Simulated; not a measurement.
# The self-interstitial O_i (4-fold void) in TiO2 (I4_1/amd) at charge −1

Aim: the structure, spin and electronic states of O_i (4-fold void) in TiO2 (I4_1/amd) with charge −1. The model is a cell of 96 host atoms with 1 O put in.

Program: an electronic-structure code. Level of theory: plane-wave PAW DFT, r2SCAN; relaxation and single points of a defect supercell at fixed charge in a uniform background. Results are calculated unless marked as measured.

## Step 1: Starting point

The cell holds 97 atoms: 32 Ti and 65 O. Its edges and angles: a = 10.684 Å, b = 10.684 Å, c = 9.593 Å, α = 90.0°, β = 90.0°, γ = 90.0°. It derives from TiO2 (space group I4_1/amd). Nearest the centre at fractional (0.625, 0.375, 0.250): O97 at 0.00 Å, O64 at 1.93 Å, O85 at 1.93 Å, O95 at 1.93 Å, O70 at 1.93 Å, Ti53 at 2.67 Å, Ti56 at 2.67 Å, Ti77 at 2.67 Å. The cell carries charge −1.

Known beforehand: the electronic dielectric constant, (6.86, 6.86, 6.30), and the static one, (65.68, 65.68, 30.22), computed on the host (DFPT, PBEsol, on the r2SCAN cell), and a cell off the functional's own equilibrium shifts the ionic part.

The cell's shortest repeat is 9.6 Å.

The run is spin-polarised, with the moment locked to 1 μB.

## Step 2: Relaxing the atoms, r2SCAN

Each atom starts 0.05 Å or so off its site in a random direction: a symmetric start keeps its symmetry, and would miss off-centre moves and Jahn–Teller distortions. Forces are taken at one point at (¼, ¼, ¼). The cell holds 1 electron more than the neutral one, with a uniform background that keeps it neutral on the whole. The electron count is odd, so at least one spin is unpaired; this run locks the moment at 1 μB.

The input, qm1_M1.relax/input.yaml:

```yaml
crystal:
  lattice:
    - [3.77722781, 3.77722781, 0.0]
    - [-3.77722781, 3.77722781, 0.0]
    - [0.0, 0.0, 9.59309384]
  atoms:
    - { symbol: Ti, position: [0.0, 0.0, 0.0] }
    - { symbol: Ti, position: [0.0, 0.5, 0.5] }
    - { symbol: Ti, position: [0.5, 0.0, 0.5] }
    - { symbol: Ti, position: [0.5, 0.5, 0.0] }
    - { symbol: Ti, position: [0.25, 0.25, 0.25] }
    - { symbol: Ti, position: [0.25, 0.75, 0.75] }
    - { symbol: Ti, position: [0.75, 0.25, 0.75] }
    - { symbol: Ti, position: [0.75, 0.75, 0.25] }
    - { symbol: O, position: [0.25, 0.25, 0.45716038] }
    - { symbol: O, position: [0.25, 0.75, 0.95716038] }
    - { symbol: O, position: [0.75, 0.25, 0.95716038] }
    - { symbol: O, position: [0.75, 0.75, 0.45716038] }
    - { symbol: O, position: [0.0, 0.0, 0.20716038] }
    - { symbol: O, position: [0.0, 0.5, 0.70716038] }
    - { symbol: O, position: [0.5, 0.0, 0.70716038] }
    - { symbol: O, position: [0.5, 0.5, 0.20716038] }
    - { symbol: O, position: [0.25, 0.25, 0.04283962] }
    - { symbol: O, position: [0.25, 0.75, 0.54283962] }
    - { symbol: O, position: [0.75, 0.25, 0.54283962] }
    - { symbol: O, position: [0.75, 0.75, 0.04283962] }
    - { symbol: O, position: [0.0, 0.0, 0.79283962] }
    - { symbol: O, position: [0.0, 0.5, 0.29283962] }
    - { symbol: O, position: [0.5, 0.0, 0.29283962] }
    - { symbol: O, position: [0.5, 0.5, 0.79283962] }
  supercell: [2, 2, 1]
  defects: [{ interstitial: { symbol: O, position: [0.625, 0.375, 0.25] } }]
total_charge: -1
basis:
  ecutwfc: 500
  xc_grid: 2
hamiltonian:
  xc: r2scan
  pseudopotentials: { kind: paw, paw: { folder: soft_1 } }
kpoints:
  mp_grid: { grid: [1, 1, 1], shift: [0.25, 0.25, 0.25] }
magnetization:
  spin_polarized: true
  initial_magnetization: 1
  spin_locking: { lock_magnetization: hard }
scf:
  occupations: { method: fixed }
  max_iter: 100
output:
  forces: true
  charged_corrections: { epsilon: [6.86, 6.86, 6.3], static_epsilon: [65.68, 65.68, 30.22] }
relax:
  f_tol: 0.02
  max_steps: 80
  random_displacement: { amplitude: 0.05, seed: 9377 }
checkpoint:
  write: "../qm1_M1.relax.run"
  compress: false
  write_wavefunctions: true
  write_every: 100000
```

Command:

```bash
$ dft run input.yaml --threads 32 --pin off --max-ram 56524MiB --backend cuda --events-out ev --progress --plain --runs-dir out --max-vram 78GiB
```

Output:

```text
[... repeated set-up lines and file paths are left out, and long positions are rounded to six places ...]
Warning: This run holds its total moment fixed (magnetization.spin_locking.lock_magnetization: hard) and mixes its density by anderson or broyden (scf.mixing.algorithm, typed or taken by auto). Slabs  [...]
Engine: dft, aarch64-unknown-linux-gnu
[...]
Pseudopotential: Ti, paw, valence charge 12, recommended cutoff 500 eV (meta_gga), soft_1/Ti.paw
Pseudopotential: O, paw, valence charge 6, recommended cutoff 500 eV (meta_gga), soft_1/O.paw
Functional definition: r2SCAN
[...]
Crystal: 97 atoms, lattice volume = 1094.952 Å³
Basis set: ecut = 500 eV, 27819 PW (Γ), exchange–correlation on 160×160×144 points (8 copies of the dense FFT grid, shifted against one another)
[...]
SCF iter  17: F=-117231.406061 eV  HF=-117231.406060 eV  |F-HF|=1.37e-6  |Δ(HF+E_count)|=   4.61e-6  Δρ=1.56e-5 (↑1.50e-5 ↓1.56e-5)  dr2=8.21e-6  dr2_τ=1.18e-7  dr2_m=3.92e-8  M=1.000 μB ∫|m|=3.193 μB [...]
SCF 1 converged in 17 iterations: F = -117231.406061 eV  dr2 = 8.21e-6
[...]
relax step   1: F+E_penalty+E_count = -117231.40606119 eV  Δ(F+E_penalty+E_count) = +0.000e0 eV  max|allowed force component| = 2.949e0 eV/Å  Δτ_max = 0.0000 Å  (17 SCF iters, dr2 threshold 1.00e-5 eV [...]
[... the SCF cycles and remarks between the steps are left out from here to the last step ...]
relax step   9: F+E_penalty+E_count = -117237.92252235 eV  Δ(F+E_penalty+E_count) = -1.148e-1 eV  max|allowed force component| = 1.402e-1 eV/Å  Δτ_max = 0.1615 Å  (8 SCF iters, dr2 threshold 1.00e-4 e [...]
relax step  10: F+E_penalty+E_count = -117237.93591405 eV  Δ(F+E_penalty+E_count) = -1.339e-2 eV  max|allowed force component| = 3.386e-2 eV/Å  Δτ_max = 0.0289 Å  (8 SCF iters, dr2 threshold 2.43e-6 e [...]
[...]
relax step  11: F+E_penalty+E_count = -117237.93635729 eV  Δ(F+E_penalty+E_count) = -4.432e-4 eV  max|allowed force component| = 1.376e-2 eV/Å  Δτ_max = 0.0051 Å  (8 SCF iters, accepted)
[...]
SCF converged after 2 iterations
[...]
```

It took 18 s on 1 × NVIDIA GB200 with 32 threads of Arm Neoverse V2, shared host; peak memory 2.9 GiB.

The steps of the relaxation:

| step | energy less that of the first step (eV) | largest force component (eV/Å) |
| --- | --- | --- |
| 1 | 0.0000 | 2.9491 |
| 2 | -2.5351 | 1.5186 |
| 3 | -3.7195 | 2.2652 |
| 4 | -5.0419 | 2.0661 |
| 5 | -5.6411 | 0.6123 |
| 6 | -5.9369 | 0.5776 |
| 7 | -6.1964 | 0.4996 |
| 8 | -6.4016 | 0.3986 |
| 9 | -6.5165 | 0.1402 |
| 10 | -6.5299 | 0.0339 |
| 11 | -6.5303 | 0.0138 |

The atoms that moved most (Å, from the sites as typed, ahead of the random displacement, the mean shift of all atoms taken out):

| atom | dx | dy | dz | length |
| --- | --- | --- | --- | --- |
| O97 | 0.000 | 0.916 | 0.505 | 1.046 |
| O95 | 0.001 | 0.934 | 0.094 | 0.939 |
| O64 | 0.173 | -0.040 | -0.042 | 0.183 |
| O85 | -0.172 | -0.040 | -0.042 | 0.181 |
| O37 | 0.173 | 0.001 | -0.042 | 0.178 |
| O88 | -0.172 | 0.001 | -0.042 | 0.177 |
| Ti77 | 0.147 | -0.019 | 0.017 | 0.149 |
| Ti56 | -0.146 | -0.019 | 0.016 | 0.148 |

The largest force component ends at 0.0138 eV/Å, within the tolerance of 0.02 eV/Å. The energy fell by 6.53 eV, counted from the randomly displaced start.

Neighbours of O97 at the end:

| atom | distance (Å) |
| --- | --- |
| O95 | 1.906 |
| Ti77 | 2.045 |
| Ti56 | 2.046 |
| Ti75 | 2.086 |
| O85 | 2.465 |
| O64 | 2.466 |
| O66 | 2.556 |
| O60 | 2.588 |
| O81 | 2.588 |

## Step 3: Levels and charges at this geometry

Defect states can disperse in a cell of this size, so the energy is taken again at a 2×2×2 shifted mesh, on the relaxed structure. This run also reports how far each state near the gap is spread, and the spin density at the nuclei.

The sampling is now a 2×2×2 shifted mesh.

The input, qm1_M1.point/input.yaml:

```yaml
crystal:
  checkpoint: "../qm1_M1.relax.run"
  host: checkpoint
total_charge: -1
basis:
  ecutwfc: 500
  xc_grid: 2
hamiltonian:
  xc: r2scan
  pseudopotentials: { kind: paw, paw: { folder: soft_1 } }
kpoints:
  mp_grid: { grid: [2, 2, 2], shift: [0.5, 0.5, 0.5] }
magnetization:
  spin_polarized: true
  initial_magnetization: 1
  spin_locking: { lock_magnetization: hard }
scf:
  occupations: { method: fermi_dirac, width: 0.01 }
  max_iter: 100
output:
  forces: true
  eigenvalues: true
  charged_corrections:
    epsilon: [6.86, 6.86, 6.3]
    static_epsilon: [65.68, 65.68, 30.22]
    defect_position: [0.625, 0.375, 0.25]
  eigenstates: { localisation: true }
  populations: true
  efg: {}
  band_densities: [{ bands: [v1, v1] }, { bands: [c1, c1] }]
  write_density: true
  write_potential: true
  volumetric_format: npy
checkpoint:
  read: "../qm1_M1.relax.run"
  write: "../qm1_M1.point.run"
  compress: false
  write_wavefunctions: false
  write_every: 100000
```

Output:

```text
[...]
crystal.checkpoint: the structure is that of <dir>, a `relax` run, at its step 11: its result, under r2scan at a charge of -1 e; 97 atoms read, 0 with a starting moment; crystal.structure_sha256 for t [...]
[...]
Crystal: 97 atoms, lattice volume = 1094.952 Å³
Basis set: ecut = 500 eV, 27819 PW (Γ), exchange–correlation on 160×160×144 points (8 copies of the dense FFT grid, shifted against one another)
Bands: 485, of which v1, the nominal top of the filled ones, is band 388 counted from 1 (387 counted from 0)
[...]
k-points: 4 of 8 (time reversal used)
[...]
SCF iter   1: F=—  HF=-117237.933119 eV  |F-HF|=—  |Δ(HF+E_count)|=         —  Δρ=7.33e-5 (↑7.33e-5 ↓7.26e-5)  dr2=2.24e-4  dr2_τ=3.48e-6  dr2_m=2.82e-7  M=1.000 μB ∫|m|=1.167 μB  β_m=1.20  ethr=4.43e [...]
[...]
SCF 1 converged in 6 iterations: F = -117237.938002 eV  dr2 = 5.60e-8
[...]
SCF converged after 6 iterations
[...]
--- Löwdin populations: 97 sites ---
[...]
spilling = 0.003288 (of n_electrons = 775.000000)
--- Band densities, each state counted as filled ---
[...]
```

Run time: 12 s. Hardware: 1 × NVIDIA GB200 with 32 threads; peak memory 3.8 GiB; 3 min of CPU time.

Under r2SCAN at a 2×2×2 shifted mesh the largest force component on this structure is 0.02 eV/Å.

From eigenstates.tsv, first k-point; energies on the run's zero. The participation number counts the atoms that a state is spread over, of 97; bands count from 0.

| spin | band | energy (eV) | occupation | participation | largest share on | share |
| --- | --- | --- | --- | --- | --- | --- |
| down | 381 | 6.668 | 1.00 | 42.9 | O22 | 0.07 |
| down | 382 | 6.670 | 1.00 | 33.3 | O11 | 0.08 |
| down | 383 | 6.718 | 1.00 | 25.2 | O58 | 0.10 |
| down | 384 | 6.770 | 1.00 | 43.7 | O85 | 0.05 |
| down | 385 | 6.841 | 1.00 | 51.0 | O64 | 0.03 |
| down | 386 | 6.890 | 1.00 | 30.5 | O95 | 0.06 |
| down | 387 | 9.615 | 0.00 | 4.5 | O95 | 0.31 |
| down | 388 | 9.842 | 0.00 | 32.6 | Ti55 | 0.05 |
| down | 389 | 9.934 | 0.00 | 28.8 | Ti75 | 0.07 |
| down | 390 | 10.150 | 0.00 | 40.5 | Ti5 | 0.04 |
| down | 391 | 10.216 | 0.00 | 38.0 | Ti54 | 0.04 |
| up | 382 | 6.663 | 1.00 | 35.4 | O34 | 0.07 |
| up | 383 | 6.691 | 1.00 | 25.0 | O58 | 0.12 |
| up | 384 | 6.750 | 1.00 | 35.7 | O85 | 0.06 |
| up | 385 | 6.825 | 1.00 | 48.2 | O87 | 0.03 |
| up | 386 | 6.845 | 1.00 | 36.3 | O94 | 0.06 |
| up | 387 | 7.539 | 1.00 | 3.3 | O95 | 0.39 |
| up | 388 | 9.842 | 0.00 | 32.8 | Ti55 | 0.05 |
| up | 389 | 9.933 | 0.00 | 29.1 | Ti75 | 0.07 |
| up | 390 | 10.149 | 0.00 | 40.5 | Ti5 | 0.04 |
| up | 391 | 10.216 | 0.00 | 38.0 | Ti54 | 0.05 |
| up | 392 | 10.283 | 0.00 | 30.3 | Ti28 | 0.05 |

Under r2SCAN at the first k-point of a 2×2×2 shifted mesh, the highest filled state is spin up, spread over 3 of 97 atoms, and the lowest empty one, 2.08 eV above it, is spin down, spread over 5 of 97 atoms.

The largest moments in the atoms' spheres: O97 0.45, O95 0.45, O46 0.01, O70 0.01, Ti75 -0.01, O91 0.00 μB.

Isotropic hyperfine couplings from the contact spin densities (Fermi contact term with core polarisation, no dipolar part), the largest:

| atom | isotope | distance from the centre (Å) | contact spin density (e/Å³) | A (MHz) |
| --- | --- | --- | --- | --- |
| O97 | 17O | 1.05 | 0.508 | -45.6 |
| O95 | 17O | 2.87 | 0.507 | -45.6 |
| Ti77 | 47Ti | 2.55 | -0.158 | 5.9 |
| Ti56 | 47Ti | 2.56 | -0.158 | 5.9 |
| O70 | 17O | 1.91 | 0.0581 | -5.2 |
| O46 | 17O | 5.62 | 0.0579 | -5.2 |
| O91 | 17O | 4.75 | 0.0464 | -4.2 |
| O66 | 17O | 2.88 | 0.0461 | -4.1 |
| Ti75 | 47Ti | 3.01 | -0.0944 | 3.5 |
| O85 | 17O | 2.11 | 0.0328 | -2.9 |

From the caveats of place-levels on the r2SCAN run of this state at a 2×2×2 shifted mesh, each cut to its opening words:

- charge −1 (1 μB): its displacements don't fall off away from the defect: farther atoms stand 0.011 Å off the host's places
- charge −1 (1 μB): flagged: stability check not made

## Step 4: What came out

| Item | Value |
| --- | --- |
| charge | −1 |
| total moment | 1.00 μB, locked in the input |
| energy gained in the first finished relaxation of this state as set up | 6.53 eV, from the start as set up |
| largest displacement from the places given at the start | 1.05 Å |
| neighbours of O97 | O 1.91, Ti 2.04, Ti 2.05, Ti 2.09, O 2.47, O 2.47 Å |
| highest filled state at the first k-point | spin up, spread over 3 of 97 atoms |
| lowest empty state at the first k-point | 2.08 eV above it, spin down, spread over 5 of 97 atoms |
| largest moment in an atom's sphere | 0.45 μB on O97; 1 other comes within a tenth of that |
| largest contact hyperfine coupling | -46 MHz (17O, O97) |

What this shows: At charge −1 the cell relaxes by 6.53 eV from its start (a figure that depends in part on that start) in its first finished relaxation; after the last one (r2SCAN) atoms stand up to 1.05 Å from the places given at the start; at the first k-point the highest filled state is spread over 3 of 97 atoms and the lowest empty one lies 2.08 eV above it. place-levels (r2SCAN) holds charge −1 at 1 μB, and puts (0/−1) at 2.28 eV (no change of the lowest state) and (−1/−2) at 1.92 eV (no change of the lowest state) above the valence top, with a gap of 2.54 eV. The energy fell by 6.530 eV from the randomly displaced start; against the sites as typed, O97 ends farthest off, by 1.05 Å, once the mean shift is taken out. O97 ends 1.05 Å from where it was put, so the defect's name tells the start alone. Against a neutral run at the same places, place-levels reads the difference in charge as narrow (1.50 Å where it is widest against the cell, wide from 1.85 Å); the carrier so read can be that of either run. Limits: r2SCAN makes the gap too small and tends to spread out bound carriers.

[Logs are printed without paths, hosts, clocks, repeated set-up lines and the standing remarks that a program may print on its own settings, such as how far it seeks lower states.]

[Hosts, paths, dates, database ids (printed as entryN), source tags and the programs' standing remarks are cut or masked in the printed files.]

[A defect's name tells the site on which it was built; relaxed atoms can leave that site.]

[For some hosts the program warned that the k-mesh of the response run may be too coarse for force constants and the static dielectric constant; such warnings are not shown here.]
